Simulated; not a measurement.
# Cost against accuracy in the optics of Ga2O3

Aim: to see which settings the spectrum of Ga2O3 depends on, and what each costs.

Program: an electronic-structure code. Level of theory: DFT, PBE, plane-wave PAW, default files, scalar-relativistic, independent-particle optical response without local fields. Results are calculated unless marked as measured.

Most raw output is cut from this account.

### 1. Starting point

The structure is monoclinic, space group C2/m (No. 12). Conventional cell: a = 12.214 Å, b = 3.037 Å, c = 5.798 Å, α = 90.00°, β = 103.83°, γ = 90.00°. Nearest to Ga lie 6 O at 1.94 to 2.07 Å. Nearest to Ga lie 4 O at 1.83 to 1.86 Å. O has 3 Ga at 1.83 to 1.94 Å nearest. Nearest to O lie 4 Ga at 1.86 to 2.07 Å. Nearest to O lie 3 Ga at 1.83 to 1.94 Å. Farther neighbours and most contacts between anions are not listed.

### 2. Spectrum

With the density converged, the vertical transitions are summed over the zone.

Contents of input.yaml:

```yaml
crystal:
  lattice:
    - [6.107, -1.51855, 0.0]
    - [6.107, 1.51855, 0.0]
    - [-1.3859888959, 0.0, 5.630008738]
  atoms:
    - { symbol: Ga, position: [0.34134, 0.34134, 0.68598] }
    - { symbol: Ga, position: [0.65866, 0.65866, 0.31402] }
    - { symbol: Ga, position: [0.9095, 0.9095, 0.2054] }
    - { symbol: Ga, position: [0.0905, 0.0905, 0.7946] }
    - { symbol: O, position: [0.5041, 0.5041, 0.7434] }
    - { symbol: O, position: [0.4959, 0.4959, 0.2566] }
    - { symbol: O, position: [0.8267, 0.8267, 0.4368] }
    - { symbol: O, position: [0.1733, 0.1733, 0.5632] }
    - { symbol: O, position: [0.8355, 0.8355, 0.8902] }
    - { symbol: O, position: [0.1645, 0.1645, 0.1098] }
kpoints:
  mp_grid: { grid: [8, 8, 4] }
scf:
  occupations: { method: fixed }
hamiltonian:
  xc: pbe
  pseudopotentials: { kind: paw }
output:
  optics:
    e_range: [0, 12]
    de: 0.05
    sigma: 0.1
    nscf_kmesh: { grid: [8, 8, 6] }
    bands: { spectra_wanted_up_to: 12 }
```

Run with:

```sh
$ dft run input.yaml --threads 4 --pin off --max-ram 8192MiB --backend cpu --events-out ev --progress --plain --runs-dir out
```

Run time: 2.9 min. Hardware: 4 threads of Arm Neoverse V1, shared host; peak memory 3.9 GiB.

Numbers from this step:

| Property | Result |
| --- | --- |
| electronic dielectric constant ε∞, mean over x, y and z (by symmetry where fewer were run) | 4.139 |
| absorption onset, first axis (α over 10⁴ cm⁻¹, or the direct gap if that lies higher) | 2.684 eV |
| main peak of Im epsilon, first axis | 9.535 eV |
| photocurrent from vertical transitions in a film 500 nm thick on a perfect mirror (two passes), AM1.5G, no front reflection, all carriers collected | 3.917 mA/cm² |
| least direct gap on the mesh | 2.455 eV |
| bands summed | 75 |
| spectra valid up to | 21.61 eV |
| program's estimate of the k-sum error in Im epsilon | 0.11 % |
| electrons in the f-sum | 30.26 |

The Im ε by photon energy; read off at these points:

```
photon energy (eV)   E ∥ x    E ∥ y   E ∥ z
             2.250  4.2e-5        0  3.2e-4
             2.500  0.0300   3.1e-4   0.222
             2.750   0.302  0.00451   0.588
             3.000   0.713   0.0381   0.734
             3.250   0.875    0.204   0.809
             3.500   0.960    0.571   0.854
             3.750    1.01    0.862   0.883
             4.000    1.09     1.04   0.970
             4.250    1.18     1.18    1.05
             4.500    1.24     1.28    1.16
             4.750    1.32     1.38    1.33
             5.000    1.37     1.48    1.40
             5.250    1.44     1.57    1.43
             5.500    1.56     1.67    1.52
             5.750    1.66     1.75    1.56
             6.000    1.72     1.93    1.68
             6.250    2.04     2.20    2.10
             6.500    2.25     2.18    2.33
             6.750    2.45     1.98    2.76
             7.000    2.77     2.20    3.42
             7.250    2.98     2.62    4.62
             7.350    2.98     2.66    5.17
             7.500    2.89     2.70    4.77
             7.750    2.77     3.05    3.82
             8.000    2.76     2.97    3.02
             8.250    3.18     3.08    2.85
             8.500    3.37     4.10    3.32
             8.750    3.66     4.65    3.10
             9.000    3.90     4.12    3.19
             9.250    3.76     4.96    3.99
             9.450    3.85     5.50    4.63
             9.500    3.89     5.40    4.53
             9.550    3.91     5.30    4.36
             9.750    3.53     5.04    3.65
            10.000    3.56     5.08    3.66
            10.250    3.60     5.83    3.48
            10.450    3.68     6.48    3.20
            10.500    3.59     6.38    3.16
            10.750    3.63     4.82    2.93
            11.000    3.30     3.70    2.85
            11.250    3.09     3.25    3.04
            11.500    2.92     3.28    2.74
            11.750    2.94     3.52    2.91
            12.000    3.01     3.74    2.86
```

The Im ε (E ∥ x) has its highest peak at 9.55 eV. 

### 3. Functional r2SCAN

r2SCAN is a meta-GGA; through the kinetic-energy density it tends to open gaps somewhat over a GGA.

This step: DFT, r2SCAN, plane-wave PAW, default files, scalar-relativistic, independent-particle optical response without local fields.

input.yaml, as its differences from that of step 2:

```diff
@@ -21,3 +21,3 @@
 hamiltonian:
-  xc: pbe
+  xc: r2scan
   pseudopotentials: { kind: paw }
```

The job ended after 4.9 min (4 threads; peak memory 4.7 GiB; 19 min of CPU time).

This step gave:

```
electronic dielectric constant ε∞, mean over x, y and z (by symmetry where fewer were run)                                                          : 3.731
absorption onset, first axis (α over 10⁴ cm⁻¹, or the direct gap if that lies higher)                                                               : 3.329 eV
main peak of Im epsilon, first axis                                                                                                                 : 10.34 eV
photocurrent from vertical transitions in a film 500 nm thick on a perfect mirror (two passes), AM1.5G, no front reflection, all carriers collected : 0.7011 mA/cm²
least direct gap on the mesh                                                                                                                        : 3.115 eV
bands summed                                                                                                                                        : 74
spectra valid up to                                                                                                                                 : 22.04 eV
program's estimate of the k-sum error in Im epsilon                                                                                                 : 0.13 %
electrons in the f-sum                                                                                                                              : 30.86
```

The runs together, line E ∥ x. The Im ε, E ∥ x by photon energy; read off at these points:

```
photon energy (eV)  base run  functional r2SCAN
              2.00         0                  0
              2.50    0.0300                  0
              3.00     0.713            0.00106
              3.50     0.960              0.432
              4.00      1.09              0.772
              4.50      1.24              0.887
              5.00      1.37               1.05
              5.50      1.56               1.19
              6.00      1.72               1.31
              6.50      2.25               1.49
              7.00      2.77               1.86
              7.50      2.89               2.16
              8.00      2.76               2.70
              8.50      3.37               2.57
              9.00      3.90               2.89
              9.50      3.89               3.39
             10.00      3.56               3.59
             10.35      3.77               3.62
             10.50      3.59               3.25
             11.00      3.30               3.12
             11.50      2.92               3.49
             12.00      3.01               2.93
```

ε∞ goes from 4.14 to 3.73, the least direct gap goes from 2.46 to 3.12 eV, the onset goes from 2.68 to 3.33 eV and the main peak goes from 9.53 to 10.3 eV, at 1.7 times the base run's time.

### 4. Functional LDA

The cell stays as it is, so only the potential changes with the functional.

This step: DFT, LDA, plane-wave PAW, default files, scalar-relativistic, independent-particle optical response without local fields.

input.yaml, as its differences from that of step 3:

```diff
@@ -21,3 +21,3 @@
 hamiltonian:
-  xc: r2scan
+  xc: lda
   pseudopotentials: { kind: paw }
```

Run time: 3 min. Hardware: 4 threads; peak memory 4 GiB.

Read-outs, printed or worked out from the files:

| Quantity | Value |
| --- | --- |
| electronic dielectric constant ε∞, mean over x, y and z (by symmetry where fewer were run) | 4.261 |
| absorption onset, first axis (α over 10⁴ cm⁻¹, or the direct gap if that lies higher) | 2.585 eV |
| main peak of Im epsilon, first axis | 9.397 eV |
| photocurrent from vertical transitions in a film 500 nm thick on a perfect mirror (two passes), AM1.5G, no front reflection, all carriers collected | 4.908 mA/cm² |
| least direct gap on the mesh | 2.347 eV |
| bands summed | 75 |
| spectra valid up to | 21.30 eV |
| electrons in the f-sum | 30.39 |

The runs together, line E ∥ x. Im ε, E ∥ x against photon energy; read off at these points:

```
photon energy (eV)  base run  functional LDA
              2.00         0               0
              2.50    0.0300          0.0734
              3.00     0.713           0.821
              3.50     0.960            1.01
              4.00      1.09            1.16
              4.50      1.24            1.30
              5.00      1.37            1.42
              5.50      1.56            1.65
              6.00      1.72            1.94
              6.50      2.25            2.45
              7.00      2.77            3.08
              7.50      2.89            2.88
              8.00      2.76            3.16
              8.50      3.37            3.65
              9.00      3.90            3.95
              9.40      3.84            4.08
              9.50      3.89            3.92
             10.00      3.56            3.70
             10.50      3.59            3.70
             11.00      3.30            3.23
             11.50      2.92            3.09
             12.00      3.01            3.31
```

ε∞ goes from 4.14 to 4.26, the least direct gap goes from 2.46 to 2.35 eV, the onset goes from 2.68 to 2.59 eV and the main peak goes from 9.53 to 9.40 eV, at about the same cost.

### 5. Functional PBEsol

Another local or semilocal functional on the same cell shows how much of the result is the choice of functional.

This step: DFT, PBEsol, plane-wave PAW, default files, scalar-relativistic, independent-particle optical response without local fields.

input.yaml, as its differences from that of step 4:

```diff
@@ -21,3 +21,3 @@
 hamiltonian:
-  xc: lda
+  xc: pbesol
   pseudopotentials: { kind: paw }
```

Elapsed: 3 min, on 4 threads; peak memory 4 GiB; 12 min of CPU time.

Numbers from this step:

* electronic dielectric constant ε∞, mean over x, y and z (by symmetry where fewer were run): 4.235
* absorption onset, first axis (α over 10⁴ cm⁻¹, or the direct gap if that lies higher): 2.594 eV
* main peak of Im epsilon, first axis: 9.484 eV
* photocurrent from vertical transitions in a film 500 nm thick on a perfect mirror (two passes), AM1.5G, no front reflection, all carriers collected: 4.829 mA/cm²
* least direct gap on the mesh: 2.355 eV
* spectra valid up to: 21.39 eV
* program's estimate of the k-sum error in Im epsilon: 0.11 %

The runs together, line E ∥ x. Im ε, E ∥ x against photon energy; read off at these points:

```
photon energy (eV)  base run  functional PBEsol
               2.0         0                  0
               2.5    0.0300             0.0686
               3.0     0.713              0.811
               3.5     0.960               1.01
               4.0      1.09               1.16
               4.5      1.24               1.30
               5.0      1.37               1.42
               5.5      1.56               1.63
               6.0      1.72               1.85
               6.5      2.25               2.37
               7.0      2.77               3.01
               7.5      2.89               2.93
               8.0      2.76               2.99
               8.5      3.37               3.53
               9.0      3.90               3.97
               9.5      3.89               4.03
              10.0      3.56               3.48
              10.5      3.59               3.59
              11.0      3.30               3.26
              11.5      2.92               3.06
              12.0      3.01               3.24
```

ε∞ goes from 4.14 to 4.23, the least direct gap goes from 2.46 to 2.35 eV, the onset goes from 2.68 to 2.59 eV and the main peak goes from 9.53 to 9.48 eV, at about the same cost.

### 6. Spin-orbit coupling

Spin-orbit coupling splits p, d and f bands, most on heavy atoms, and doubles the states to solve for.

This step: DFT, PBE, plane-wave PAW, default files, with spin-orbit coupling, independent-particle optical response without local fields.

input.yaml, as its differences from that of step 5:

```diff
@@ -21,4 +21,7 @@
 hamiltonian:
-  xc: pbesol
-  pseudopotentials: { kind: paw }
+  xc: pbe
+  pseudopotentials: { kind: paw_fr }
+magnetization:
+  noncollinear: true
+  spin_orbit: true
 output:
```

Wall time 38 min (4 threads); peak memory 4.9 GiB.

The run was cut off at the time limit after its SCF cycle had converged; no result of it is taken.

### 7. Static response with local fields, r2SCAN

Perturbation theory gives the static response with local fields and the functional's kernel, and it needs no empty bands.

This step: DFT, r2SCAN, plane-wave PAW, default files, scalar-relativistic, static field response by perturbation theory with local fields.

input.yaml, as its differences from that of step 6:

```diff
@@ -21,13 +21,4 @@
 hamiltonian:
-  xc: pbe
-  pseudopotentials: { kind: paw_fr }
-magnetization:
-  noncollinear: true
-  spin_orbit: true
-output:
-  optics:
-    e_range: [0, 12]
-    de: 0.05
-    sigma: 0.1
-    nscf_kmesh: { grid: [8, 8, 6] }
-    bands: { spectra_wanted_up_to: 12 }
+  xc: r2scan
+  pseudopotentials: { kind: paw }
+dielectric: {}
```

Wall time 9.6 min (4 threads); peak memory 5.1 GiB.

This step gave:

- electronic dielectric constant ε∞, mean over x, y and z (by symmetry where fewer were run): 3.761

ε∞ with local fields:

```
3.68 0.00 0.00
0.00 3.81 0.00
0.00 0.00 3.79
```

Diagonal elements. Born, by row:

```
atom  Z*xx (e)  Z*yy (e)  Z*zz (e)
 Ga1     3.238     3.443     3.133
 Ga2     3.238     3.443     3.133
 Ga3      2.74     2.892     3.053
 Ga4      2.74     2.892     3.053
  O5    -2.264    -2.255    -1.415
  O6    -2.264    -2.255    -1.415
  O7    -2.241    -1.973    -2.292
  O8    -2.241    -1.973    -2.292
  O9    -1.473    -2.107    -2.479
 O10    -1.473    -2.107    -2.479
```

The principal values of the ε∞ with local fields are 3.68, 3.79 and 3.81.

### 8. Runs side by side

Missteps, static runs and runs along another axis are left out of this table.

Times are for 4 threads of Arm Neoverse V1, shared host. The series side by side:

```
no.                run  electronic dielectric constant ε∞, mean over x, y and z (by symmetry where fewer were run)  least direct gap on the mesh (eV)  absorption onset, first axis (α over 10⁴ cm⁻¹, or the direct gap if that lies higher) (eV)  main peak of Im epsilon, first axis (eV)     time  memory (GiB)
  1           spectrum                                                                                       4.139                              2.455                                                                                       2.684                                     9.535  2.9 min           3.9
  2  functional r2SCAN                                                                                       3.731                              3.115                                                                                       3.329                                     10.34  4.9 min           4.7
  3     functional LDA                                                                                       4.261                              2.347                                                                                       2.585                                     9.397    3 min           4.0
  4  functional PBEsol                                                                                       4.235                              2.355                                                                                       2.594                                     9.484    3 min           4.0
```

### 9. Results

| Property | Result |
| --- | --- |
| electronic dielectric constant ε∞, mean over x, y and z (by symmetry where fewer were run) (independent particles) | 4.14 |
| absorption onset, first axis (α over 10⁴ cm⁻¹, or the direct gap if that lies higher) | 2.68 eV |
| main peak of Im epsilon, first axis | 9.53 eV |
| photocurrent from vertical transitions in a film 500 nm thick on a perfect mirror (two passes), AM1.5G, no front reflection, all carriers collected | 3.92 mA/cm² |
| electronic dielectric constant ε∞, mean over x, y and z (by symmetry where fewer were run) (static response with local fields, r2SCAN) | 3.76 |

**Reading.** ε∞ moves most in “functional r2SCAN” (-10 %), “functional LDA” (+3 %) and “functional PBEsol” (+2 %). The absorption coefficient passes 10⁴ cm⁻¹ at 2.68 eV, inside the visible range. Across the runs of step 8 the electronic dielectric constant ε∞, mean over x, y and z (by symmetry where fewer were run) runs from 3.73 (functional r2SCAN) to 4.26 (functional LDA), while the wall time spans a factor of 1.7. In the base spectrum excitons and phonon-assisted transitions are missing, and so are local fields; PBE gaps are as a rule too small, which pulls the onset down and ε∞ up. In the base run ε includes the program's bounded estimate of what the bands above those summed add. Besides steps told in other documents, this task had 2 steps that ran out of time; those not told in a step above aren't shown.

[Logs are printed without paths, hosts, clocks, repeated set-up lines and the standing remarks that a program may print on its own settings, such as how far it seeks lower states.]

[Hosts, paths, dates, database ids (printed as entryN), source tags and the programs' standing remarks are cut or masked in the printed files.]
